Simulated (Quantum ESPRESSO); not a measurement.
# Al (Aluminum, Fm-3m): the Al K absorption edge

Aim: the near-edge shape at the Al K edge of Al (Aluminum, Fm-3m), and what the core hole does to it.

Main program and level: Quantum ESPRESSO 7.5; X-ray absorption near-edge structure, plane-wave PAW PBE, one-electron final states by a Lanczos continued fraction.

### 1. Set-up

It takes space group Fm-3m (No. 225, cubic). Conventional cell: a = 4.050 Å, b = 4.050 Å, c = 4.050 Å, α = 90.00°, β = 90.00°, γ = 90.00°. Nearest to Al lie 12 Al at 2.86 Å.

Structure file:

```cif
data_structure
_symmetry_space_group_name_H-M 'P 1'
_symmetry_Int_Tables_number 1
_cell_length_a 2.8635
_cell_length_b 2.8635
_cell_length_c 2.8635
_cell_angle_alpha 60.000
_cell_angle_beta 60.000
_cell_angle_gamma 60.000
_cell_volume 16.60
loop_
_atom_site_label
_atom_site_type_symbol
_atom_site_fract_x
_atom_site_fract_y
_atom_site_fract_z
_atom_site_occupancy
Al1 Al 0.00000 0.00000 0.00000 1
```

### 2. Ground state of the crystal

A plain self-consistent run shows whether there is a gap, which decides the set-up of the core-hole run.

The input, scf.in:

```
&control
   calculation='scf', prefix='x', pseudo_dir='../pp', outdir='tmp', tprnfor=.true.
/
&system
   ibrav=0, nat=1, ntyp=1, nbnd=6
   ecutwfc=40, ecutrho=220
   occupations='smearing', smearing='mv', degauss=0.015
/
&electrons
   conv_thr=1.0e-08, electron_maxstep=120
   mixing_beta=0.5
/
ATOMIC_SPECIES
Al3 1.0 Al.pbe-nl-kjpaw.UPF
CELL_PARAMETERS angstrom
  0.00000000 2.02480500 2.02480500
  2.02480500 0.00000000 2.02480500
  2.02480500 2.02480500 0.00000000
ATOMIC_POSITIONS crystal
Al3  0.00000000 0.00000000 0.00000000
K_POINTS automatic
11 11 11 0 0 0
```

The input, Al.pbe-nl-kjpaw.ld1.in:

```
&input
   title='Al', zed=13., rel=1, iswitch=3, dft='PBE',
   config='[Ne] 3s2 3p1 3d-1'
/
&inputp
   file_pseudopw='Al.pbe-nl-kjpaw.UPF', author='',
   lpaw=.true.,
   pseudotype=3,
   lloc=2,
   which_augfun='PSQ',
   rmatch_augfun_nc=.true.,
   nlcc=.true.,
   new_core_ps=.true.,
   rcore=1.8,
   tm=.true.,
   lgipaw_reconstruction=.true., use_paw_as_gipaw=.true.
/
5
3S  1  0  2.00  0.00  1.50  1.90  0.0
3S  1  0  0.00  6.00  1.50  1.90  0.0
3P  2  1  1.00  0.00  1.50  1.90  0.0
3P  2  1  0.00  3.50  1.50  1.90  0.0
3D  3  2  0.00  1.00  1.90  1.90  0.0
```

The run is started by

```
> OMP_NUM_THREADS=1 mpirun --oversubscribe --bind-to none -np 8 pw.x -nk 8 -in scf.in > scf.out
```

What it wrote:

```text
     [... banner and references ...]
using ibrav=0 with symmetry is DISCOURAGED, use correct ibrav instead

     G-vector sticks info
     --------------------

     Using Slab Decomposition

     bravais-lattice index     =            0
     lattice parameter (alat)  =       5.4112  a.u.
     unit-cell volume          =     112.0408 (a.u.)^3
     number of atoms/cell      =            1
     number of atomic types    =            1
     number of electrons       =         3.00
     number of Kohn-Sham states=            6
     kinetic-energy cutoff     =      40.0000  Ry
     charge density cutoff     =     220.0000  Ry
     scf convergence threshold =      1.0E-08
     mixing beta               =       0.5000
     number of iterations used =            8  plain     mixing
     Exchange-correlation= SLA  PW   PBX  PBC
                           (   1   4   3   4   0   0   0)

     celldm(1)=   5.411243  celldm(2)=   0.000000  celldm(3)=   0.000000
     celldm(4)=   0.000000  celldm(5)=   0.000000  celldm(6)=   0.000000

     crystal axes: (cart. coord. in units of alat)
               a(1) = (   0.000000   0.707107   0.707107 )
               a(2) = (   0.707107   0.000000   0.707107 )
               a(3) = (   0.707107   0.707107   0.000000 )

     reciprocal axes: (cart. coord. in units 2 pi/alat)
               b(1) = ( -0.707107  0.707107  0.707107 )
               b(2) = (  0.707107 -0.707107  0.707107 )
               b(3) = (  0.707107  0.707107 -0.707107 )

     PseudoPot. #1 for Al:     Pseudo is Projector augmented-wave + core cor, Zval =  3.0

     atomic species   valence    mass     pseudopotential
     Al3               3.00     1.00000     Al( 1.00)

     48 Sym. Ops., with inversion, found

   Cartesian axes

     site n.     atom                  positions (alat units)
         1        Al3    tau(   1) = (   0.0000000   0.0000000   0.0000000  )

     number of k points=    56  Marzari-Vanderbilt smearing, width (Ry)=  0.0150
                       cart. coord. in units 2pi/alat
        k(    1) = (   0.0000000   0.0000000   0.0000000), wk =   0.0015026
        k(    2) = (   0.0642824   0.0642824  -0.0642824), wk =   0.0120210
        k(    3) = (   0.1285649   0.1285649  -0.1285649), wk =   0.0120210
        k(    4) = (   0.1928473   0.1928473  -0.1928473), wk =   0.0120210
        k(    5) = (   0.2571297   0.2571297  -0.2571297), wk =   0.0120210
[...]
k(   54) = (  -0.1285649  -0.3856946   0.6428243), wk =   0.0721262
        k(   55) = (  -0.0642824  -0.4499770   0.7071068), wk =   0.0360631
        k(   56) = (   0.0000000  -0.3856946   0.6428243), wk =   0.0360631

     Dense  grid:     6183 G-vectors     FFT dimensions: (  25,  25,  25)

     Smooth grid:     3839 G-vectors     FFT dimensions: (  24,  24,  24)

     Initial potential from superposition of free atoms

     starting charge       2.9977, renormalised to       3.0000
     Starting wfcs are    4 randomized atomic wfcs +    2 random wfcs
     Checking if some PAW data can be deallocated...

     per-process dynamical memory:     8.7 Mb

     Self-consistent Calculation

     iteration #  1     ecut=    40.00 Ry     beta= 0.50
     Davidson diagonalization with overlap
     ethr =  1.00E-02,  avg # of iterations =  6.0

     Threshold (ethr) on eigenvalues was too large:
     Diagonalizing with lowered threshold

     Davidson diagonalization with overlap
     ethr =  1.91E-04,  avg # of iterations =  3.2

     total energy              =     -39.50351230 Ry
     estimated scf accuracy    <       0.00557335 Ry

     iteration #  2     ecut=    40.00 Ry     beta= 0.50
     Davidson diagonalization with overlap
     ethr =  1.86E-04,  avg # of iterations =  1.2

     total energy              =     -39.50321239 Ry
     estimated scf accuracy    <       0.00124900 Ry

     iteration #  3     ecut=    40.00 Ry     beta= 0.50
     Davidson diagonalization with overlap
     ethr =  4.16E-05,  avg # of iterations =  1.6

     total energy              =     -39.50324579 Ry
     estimated scf accuracy    <       0.00000288 Ry

     iteration #  4     ecut=    40.00 Ry     beta= 0.50
     Davidson diagonalization with overlap
     ethr =  9.58E-08,  avg # of iterations =  4.6

     total energy              =     -39.50324986 Ry
     estimated scf accuracy    <       0.00000004 Ry

     iteration #  5     ecut=    40.00 Ry     beta= 0.50
     Davidson diagonalization with overlap
     ethr =  1.29E-09,  avg # of iterations =  1.6

     total energy              =     -39.50324987 Ry
     estimated scf accuracy    <       0.00000004 Ry

     iteration #  6     ecut=    40.00 Ry     beta= 0.50
     Davidson diagonalization with overlap
     ethr =  1.23E-09,  avg # of iterations =  1.1

     total energy              =     -39.50324988 Ry
     estimated scf accuracy    <       0.00000002 Ry

     iteration #  7     ecut=    40.00 Ry     beta= 0.50
     Davidson diagonalization with overlap
     ethr =  6.69E-10,  avg # of iterations =  1.0

     End of self-consistent calculation

          k = 0.0000 0.0000 0.0000 (   531 PWs)   bands (ev):

    -3.2556  20.4225  20.4225  21.8516  21.8516  21.8516

          k = 0.0643 0.0643-0.0643 (   495 PWs)   bands (ev):

    -3.0319  17.5037  19.7725  19.7725  22.5382  22.8379

          k = 0.1286 0.1286-0.1286 (   489 PWs)   bands (ev):

    -2.3629  13.8636  19.0390  19.0390  22.3097  23.6586

          k = 0.1928 0.1928-0.1928 (   483 PWs)   bands (ev):

    -1.2546  10.4415  18.6303  18.6303  22.1000  22.1260

          k = 0.2571 0.2571-0.2571 (   483 PWs)   bands (ev):

     0.2831   7.3402  18.5860  18.5860  20.7021  20.7022

          k = 0.3214 0.3214-0.3214 (   470 PWs)   bands (ev):

[...]
k =-0.2571-0.3857 0.3857 (   477 PWs)   bands (ev):

[...]
k =-0.1928-0.3214 0.3214 (   477 PWs)   bands (ev):

[...]
k =-0.1286-0.2571 0.2571 (   483 PWs)   bands (ev):

[...]
k =-0.0643-0.1928 0.1928 (   485 PWs)   bands (ev):

[...]
k =-0.0000-0.1286 0.1286 (   493 PWs)   bands (ev):

[...]
k = 0.0000-0.2571 0.2571 (   485 PWs)   bands (ev):

[...]
k = 0.6428-0.0000 0.0000 (   468 PWs)   bands (ev):

[...]
k = 0.2571 0.1286 0.0000 (   484 PWs)   bands (ev):

[...]
k = 0.3857 0.2571-0.1286 (   477 PWs)   bands (ev):

[...]
k = 0.3857 0.1286-0.0000 (   482 PWs)   bands (ev):

[...]
k = 0.4500 0.1928-0.0643 (   475 PWs)   bands (ev):

[...]
k = 0.0000-0.2571 0.3857 (   480 PWs)   bands (ev):

[...]
k = 0.5143 0.1286 0.0000 (   475 PWs)   bands (ev):

[...]
k = 0.0000-0.3857 0.5143 (   478 PWs)   bands (ev):

[...]
k =-0.1928-0.4500 0.7071 (   479 PWs)   bands (ev):

[...]
k =-0.1286-0.3857 0.6428 (   478 PWs)   bands (ev):

     4.4934   6.7634  10.0868  10.9924  21.9178  22.8109

          k =-0.0643-0.4500 0.7071 (   475 PWs)   bands (ev):

     5.0755   8.3600   8.4146   9.9540  20.4677  22.1651

          k = 0.0000-0.3857 0.6428 (   472 PWs)   bands (ev):

     6.4565   6.7113   8.1146   9.9897  21.7093  24.5309

     the Fermi energy is     7.8509 ev

!    total energy              =     -39.50324988 Ry
     total all-electron energy =      -485.646030 Ry
     estimated scf accuracy    <          1.4E-09 Ry
     smearing contrib. (-TS)   =       0.00001946 Ry
     internal energy E=F+TS    =     -39.50326933 Ry

     The total energy is F=E-TS. E is the sum of the following terms:
     one-electron contribution =       3.14744631 Ry
     hartree contribution      =       0.00608731 Ry
     xc contribution           =      -2.58761372 Ry
     ewald contribution        =      -5.39208485 Ry
     one-center paw contrib.   =     -34.67710437 Ry

     convergence has been achieved in   7 iterations

     Forces acting on atoms (cartesian axes, Ry/au):

     atom    1 type  1   force =     0.00000000    0.00000000    0.00000000

     Total force =     0.000000     Total SCF correction =     0.000000

     XML data file, charge density, pseudopotentials, collected wavefunctions

=------------------------------------------------------------------------------=
   JOB DONE.
=------------------------------------------------------------------------------=
```

Elapsed: 1.7 s, on 8 MPI ranks of Arm Neoverse N1, shared host; peak memory 0.05 GiB.

Absorbing atoms carry a label of their own (element plus a letter or digit), as the spectrum program needs them as separate species.

The mesh shows no gap, so the system is treated as a metal and the core electron is put at the Fermi level (neutral cell).

### 3. Spectrum without a core hole, Al atom 1

Without a hole the spectrum is the empty density of states of the right symmetry on the absorber, weighted by matrix elements. It needs only the small cell and serves as the baseline.

The absorber has 12 Al at 2.86 Å (cuboctahedral, site symmetry m-3m).

The input, xspectra.in:

```
&input_xspectra
   calculation='xanes_dipole', edge='K'
   prefix='x', outdir='tmp', xiabs=1, xe0=7.8509
   xonly_plot=.false., x_save_file='xanes.sav'
   xniter=3000, xcheck_conv=20, xerror=0.005
   xcoordcrys=.false., xepsilon(1)=1, xepsilon(2)=0, xepsilon(3)=0
/
&plot
   xnepoint=413, xemin=-10, xemax=45, terminator=.true., cut_occ_states=.true.
   xgamma=0.4
/
&pseudos
   filecore='../Al.wfc'
/
&cut_occ
   cut_desmooth=0.1, cut_stepl=0.05, cut_stepu=0.05, cut_ierror=1e-5
/
12 12 12 0 0 0
```

The run is started by

```
> OMP_NUM_THREADS=1 mpirun --oversubscribe --bind-to none -np 8 xspectra.x -nk 8 -in xspectra.in > xspectra.out
```

What it wrote:

```text
     [... banner and references ...]
Reading input_file

     calculation: xanes_dipole

     xepsilon  [cartesian coordinates]:   1.000000   0.000000   0.000000

     xonly_plot: FALSE
        => complete calculation: Lanczos + spectrum plot

     filecore (core-wavefunction file): ../Al.wfc

     main plot parameters:
        cut_occ_states: TRUE
        gamma_mode:  constant
        -> using xgamma [eV]:  0.40
        xemin [eV]: -10.00
        xemax [eV]:  45.00
        xnepoint:  413
        xe0 [eV]:   7.850900 (energy zero read in input file)

[...]
Results of STEP 1 successfully written in x_save_file
     x_save_file name:
     ->  xanes.sav
     x_save_file version:  2

     ... End STEP 1 ...

     ... Begin STEP 2 ...

     The spectrum is calculated using the following parameters:
        xe0 [eV]:    7.8509
        the occupied states are elimintate from the spectrum
        xemin [eV]: -10.00
        xemax [eV]:  45.00
        xnepoint:  413
        constant broadening parameter [eV]:    0.400
        Core level energy [eV]:  -1559.
         (from electron binding energy of neutral atoms in X-ray data booklet)

     Cross-section successfully written in xanes.dat

     ... End STEP 2 ...

                                END JOB XSpectra
```

Elapsed: 15 s, on 8 MPI ranks; peak memory 0.13 GiB; 1.9 min of CPU time.

The Al K spectrum, Al atom 1, no core hole (energy from the energy zero of the input (xe0, at the border of filled and empty states); intensity scaled to a mean of 1 over the first 20 eV; the points at xe0, where the cut of filled states can leave a spike, are interpolated):

| E (eV) | intensity |
| --- | --- |
| -2.00 | 0.04 |
| -1.25 | 0.06 |
| -0.50 | 0.11 |
| 0.25 | 0.31 |
| 1.00 | 0.58 |
| 1.75 | 0.55 |
| 2.50 | 0.64 |
| 3.25 | 0.67 |
| 4.00 | 0.79 |
| 4.75 | 0.91 |
| 5.50 | 1.02 |
| 6.25 | 1.09 |
| 7.00 | 1.09 |
| 7.75 | 1.00 |
| 8.50 | 0.98 |
| 9.25 | 0.98 |
| 10.00 | 0.90 |
| 10.75 | 1.13 |
| 11.50 | 1.00 |
| 12.25 | 1.22 |
| 13.00 | 1.23 |
| 13.75 | 1.27 |
| 14.50 | 1.27 |
| 15.25 | 1.23 |
| 16.00 | 1.45 |
| 16.75 | 1.14 |
| 17.50 | 1.35 |
| 18.25 | 1.10 |
| 19.00 | 1.03 |
| 19.75 | 1.04 |
| 20.50 | 1.01 |
| 21.25 | 1.01 |
| 22.00 | 0.84 |
| 22.75 | 0.82 |
| 23.50 | 0.70 |
| 24.25 | 0.59 |
| 25.00 | 0.40 |
| 25.75 | 0.39 |
| 26.50 | 0.35 |
| 27.25 | 0.24 |
| 28.00 | 0.23 |
| 28.75 | 0.33 |
| 29.50 | 0.38 |
| 30.25 | 0.49 |
| 31.00 | 0.63 |
| 31.75 | 1.06 |

Main maxima below 24 eV (height): 1.1 eV (0.59), 6.7 eV (1.19), 11.0 eV (1.17), 12.6 eV (1.31), 13.9 eV (1.28), 15.9 eV (1.47) and 17.4 eV (1.35). A K edge sees empty p states on the absorber.

### 4. Another broadening

The final state's lifetime shortens with energy, so measured features broaden above the edge; the saved Lanczos coefficients are redrawn with a width that grows.

The input, xspectra_plot.in:

```
&input_xspectra
   calculation='xanes_dipole', edge='K'
   prefix='x', outdir='tmp', xiabs=1, xe0=7.8509
   xonly_plot=.true., x_save_file='xanes.sav'
   xniter=3000, xcheck_conv=20, xerror=0.005
   xcoordcrys=.false., xepsilon(1)=1, xepsilon(2)=0, xepsilon(3)=0
/
&plot
   xnepoint=413, xemin=-10, xemax=45, terminator=.true., cut_occ_states=.true.
   gamma_mode='variable', gamma_energy(1)=4, gamma_energy(2)=25, gamma_value(1)=0.3, gamma_value(2)=2.5
/
&pseudos
   filecore='../Al.wfc'
/
&cut_occ
   cut_desmooth=0.1, cut_stepl=0.05, cut_stepu=0.05, cut_ierror=1e-5
/
12 12 12 0 0 0
```

The run is started by

```
> OMP_NUM_THREADS=1 xspectra.x -in xspectra_plot.in > xspectra_plot.out
```

What it wrote:

```text
     [... banner and references ...]
Reading input_file
     -------------------------------------------------------------------------

     calculation: xanes_dipole

     xonly_plot: TRUE
        => only the spectrum plot

     main plot parameters:
        cut_occ_states: TRUE
        gamma_mode:  variable
        -> first, constant up to point ( 4.00, 0.30) [eV]
        -> then, linear up to point (25.00, 2.50) [eV]
        -> finally, constant up to xemax
        xemin [eV]: -10.00
        xemax [eV]:  45.00
        xnepoint:  413
[...]
xemin [eV]: -10.00
        xemax [eV]:  45.00
        xnepoint:  413
        energy-dependent broadening parameter:
         -> first, constant up to point ( 4.00, 0.30) [eV]
         -> then, linear up to point (25.00, 2.50) [eV]
         -> finally, constant up to xemax
        Core level energy [eV]:  -1559.
         (from electron binding energy of neutral atoms in X-ray data booklet)

     Cross-section successfully written in xanes.dat

     -------------------------------------------------------------------------
                                END JOB XSpectra
     -------------------------------------------------------------------------
[key lines of the parts left out:]
Fermi level [eV]:   8.1146
```

Run time: 18 s. Hardware: 1 MPI rank; peak memory 0.16 GiB.

With a Lorentzian half width 0.3 eV up to 4 eV, rising linearly to 2.5 eV at 25 eV, the maxima are 0.9 eV (0.66), 2.9 eV (0.75), 4.6 eV (0.96), 6.7 eV (1.16) and 15.4 eV (1.23).

### 5. Supercell without a hole, the energy reference

The photon energy needs a difference of total energies, so the cell and mesh of the coming hole run are first run without a hole.

The input, scf.in:

```
&control
   calculation='scf', prefix='x', pseudo_dir='../pp', outdir='tmp', tprnfor=.true.
/
&system
   ibrav=0, nat=8, ntyp=1, nbnd=16
   ecutwfc=40, ecutrho=220
   occupations='smearing', smearing='mv', degauss=0.015
/
&electrons
   conv_thr=8.0e-08, electron_maxstep=120
   mixing_beta=0.5
/
ATOMIC_SPECIES
Al 1.0 Al.pbe-nl-kjpaw.UPF
CELL_PARAMETERS angstrom
  0.00000000 4.04961000 4.04961000
  4.04961000 0.00000000 4.04961000
  4.04961000 4.04961000 0.00000000
ATOMIC_POSITIONS crystal
Al   0.00000000 0.00000000 0.00000000
Al   0.00000000 0.00000000 0.50000000
Al   0.00000000 0.50000000 0.00000000
Al   0.50000000 0.00000000 0.00000000
Al   0.00000000 0.50000000 0.50000000
Al   0.50000000 0.00000000 0.50000000
Al   0.50000000 0.50000000 0.00000000
Al   0.50000000 0.50000000 0.50000000
K_POINTS automatic
6 6 6 0 0 0
```

The run is started by

```
> OMP_NUM_THREADS=1 mpirun --oversubscribe --bind-to none -np 8 pw.x -nk 8 -in scf.in > scf.out
```

What it wrote:

```text
     [... banner and references ...]
[banner, memory and clock lines left out]
Found identity + (  0.0000 -0.0000 -0.5000) symmetry
     This is a supercell, fractional translations are disabled
     using ibrav=0 with symmetry is DISCOURAGED, use correct ibrav instead

     G-vector sticks info

     bravais-lattice index     =            0
     lattice parameter (alat)  =      10.8225  a.u.
     unit-cell volume          =     896.3264 (a.u.)^3
[...]
atom    1 type  1   force =     0.00000000    0.00000000    0.00000000
     atom    2 type  1   force =     0.00000000   -0.00000000   -0.00000000
     atom    3 type  1   force =     0.00000000    0.00000000   -0.00000000
[...]
atom    7 type  1   force =     0.00000000    0.00000000   -0.00000000
     atom    8 type  1   force =    -0.00000000    0.00000000   -0.00000000

     Total force =     0.000000     Total SCF correction =     0.000000

     XML data file, charge density, pseudopotentials, collected wavefunctions
[key lines of the parts left out:]
!    total energy              =    -316.02509160 Ry
the Fermi energy is     7.7175 ev
convergence has been achieved in   6 iterations
```

It took 7.8 s on 8 MPI ranks; peak memory 0.09 GiB.

Reference energy: -52860.395 eV with the cores included.

(Part 1 of 3 ends here.)

[Banner, clock and machine lines of the logs are left out without a mark of their own.]

[Logs are printed without paths, hosts, clocks, repeated set-up lines and the standing remarks that a program may print on its own settings, such as how far it seeks lower states.]

[Hosts, paths, dates, database ids (printed as entryN), source tags and the programs' standing remarks are cut or masked in the printed files.]

[Lists of maxima count a maximum above −3 eV only where it reaches 4 % of the highest in the window and stands out from its surroundings by 2 % of it (1.5 % where it reaches 55 %); shoulders and weaker maxima are passed over, and of the rest the first, up to two pre-edge ones and the few strongest are named.]
